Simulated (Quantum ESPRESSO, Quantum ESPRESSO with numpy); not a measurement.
```
! title: What limits the mobility in MgO (Periclase)
! method: DFT PBEsol, scalar-relativistic, plane waves, PseudoDojo norm-conserving pseudopotentials
! program: Quantum ESPRESSO 7.5 and Quantum ESPRESSO with numpy post-processing
! settings of one run: cutoff 84 Ry, 10×10×10 k-mesh, fixed occupations, acoustic sum rule “simple”, q direction (1, 0, 0)
! notes: The database entry behind the starting cell differs from later determinations by our own check (about 0.1 % long). The continuum model cannot tell whether a carrier traps itself on a few atoms, as holes do in many halides and oxides. Two models stand side by side: the polaron model dresses the carrier and counts polar modes alone, while the relaxation-time model keeps the bare mass and adds acoustic and impurity scattering, so their mobilities need not agree. Hellwarth’s formula also reads low where kT is well under the phonon energy, by about 3kT/2ħω. These are closed-form models on parabolic, isotropic bands, good for trends. They leave out intervalley, optical deformation and piezoelectric scattering, so where polar coupling is weak the mobilities can be several times too high, for holes up to ten times. Semilocal functionals usually give gaps that are too small, and light masses that are too light along with them. Without spin–orbit coupling the valence top is threefold; the coupling would split off one band and change the heavy-hole masses.
! electron polaron: α = 1.58, binding 139 meV, Hellwarth mobility (polar modes) 89.3 cm²/Vs at 300 K
! hole polaron: α = 4.26, binding 394 meV, Hellwarth mobility (polar modes) 2.4 cm²/Vs at 300 K
! electron mobility, model, 300 K, 1e17 cm⁻³: 294 cm²/Vs
! electron hydrogenic level: 42.4 meV, effective-mass donor or acceptor, conductivity mass and static constant
! electron bohr radius: 16.2 Å
CELL_PARAMETERS angstrom
0.00000 2.10850 2.10850
2.10850 0.00000 2.10850
2.10850 2.10850 0.00000
ATOMIC_POSITIONS crystal
Mg 0.00000 0.00000 0.00000
O 0.50000 0.50000 0.50000
```

Measured cost of this study's runs, whether or not they are used above (MgO, 2 atoms), on shared hosts:

| program | run | level | k-mesh | cutoff | dense mesh | hardware | runs | wall time |
| --- | --- | --- | --- | --- | --- | --- | --- | --- |
| Quantum ESPRESSO's pw.x | SCF | PBEsol | 8×8×8 to 10×10×10 | 45 Ry to 84 Ry | – | 8 MPI ranks of Arm Neoverse V2 | 11 | 1.2 to 2.9 s each |
| Quantum ESPRESSO's pw.x | states at fixed density | PBEsol | 22×22×22 to 24×24×24 | 45 Ry to 84 Ry | 22×22×22 to 24×24×24 | 8 MPI ranks of Arm Neoverse V2 | 4 | 3 to 9.6 s each |
| Quantum ESPRESSO's pw.x | bands at fixed density | PBEsol | – | 45 Ry to 84 Ry | – | 8 MPI ranks of Arm Neoverse V2 | 9 | 0.89 to 3.2 s each |
| Quantum ESPRESSO's ph.x | phonons by linear response | PBEsol | 10×10×10 | 84 Ry | – | 8 MPI ranks of Arm Neoverse V2 | 1 | 30 s |
| Quantum ESPRESSO's dynmat.x | zone-centre modes, IR and Raman | PBEsol | 10×10×10 | 84 Ry | – | 1 thread of Arm Neoverse V2 | 2 | 0.47 s each |
| Quantum ESPRESSO's pw.x | SCF | LDA | 8×8×8 to 10×10×10 | 84 Ry | – | 8 MPI ranks of Arm Neoverse V2 | 7 | 1.7 to 2.8 s each |
| Quantum ESPRESSO's pw.x | states at fixed density | LDA | 22×22×22 | 84 Ry | 22×22×22 | 8 MPI ranks of Arm Neoverse V2 | 1 | 7.8 s |
| Quantum ESPRESSO's pw.x | bands at fixed density | LDA | – | 84 Ry | – | 8 MPI ranks of Arm Neoverse V2 | 7 | 0.88 to 3.2 s each |
| Quantum ESPRESSO's pw.x | SCF | PBE | 8×8×8 to 10×10×10 | 60 Ry to 84 Ry | – | 8 MPI ranks of Arm Neoverse V2 | 8 | 1.9 to 3 s each |
| Quantum ESPRESSO's pw.x | states at fixed density | PBE | 22×22×22 | 60 Ry to 84 Ry | 22×22×22 | 8 MPI ranks of Arm Neoverse V2 | 2 | 7.8 to 11 s each |
| Quantum ESPRESSO's pw.x | bands at fixed density | PBE | – | 60 Ry to 84 Ry | – | 8 MPI ranks of Arm Neoverse V2 | 8 | 0.89 to 3.9 s each |
| Quantum ESPRESSO's pw.x | cell relaxation | PBEsol | 10×10×10 | 84 Ry | – | 8 MPI ranks of Arm Neoverse V2 | 1 | 7.1 s |
| Quantum ESPRESSO's pw.x | SCF (altered settings) | PBEsol | 10×10×10 | 21 Ry | – | 8 MPI ranks of Arm Neoverse V2 | 1 | 0.89 s |
| Quantum ESPRESSO's pw.x | states at fixed density (altered settings) | PBEsol | 22×22×22 | 21 Ry | 22×22×22 | 8 MPI ranks of Arm Neoverse V2 | 1 | 1.8 s |
| Quantum ESPRESSO's pw.x | bands at fixed density (altered settings) | PBEsol | – | 21 Ry | – | 8 MPI ranks of Arm Neoverse V2 | 1 | 1 s |

Each time is that of one step. Some steps read the files of earlier runs, which need not all be listed here.

[Launcher and loader lines and one remark on files are left out of these logs.]

[Logs are printed without paths, hosts, clocks, repeated set-up lines and the standing remarks that a program may print on its own settings, such as how far it seeks lower states.]

[Hosts, paths, dates, database ids (printed as entryN), source tags and the programs' standing remarks are cut or masked in the printed files.]
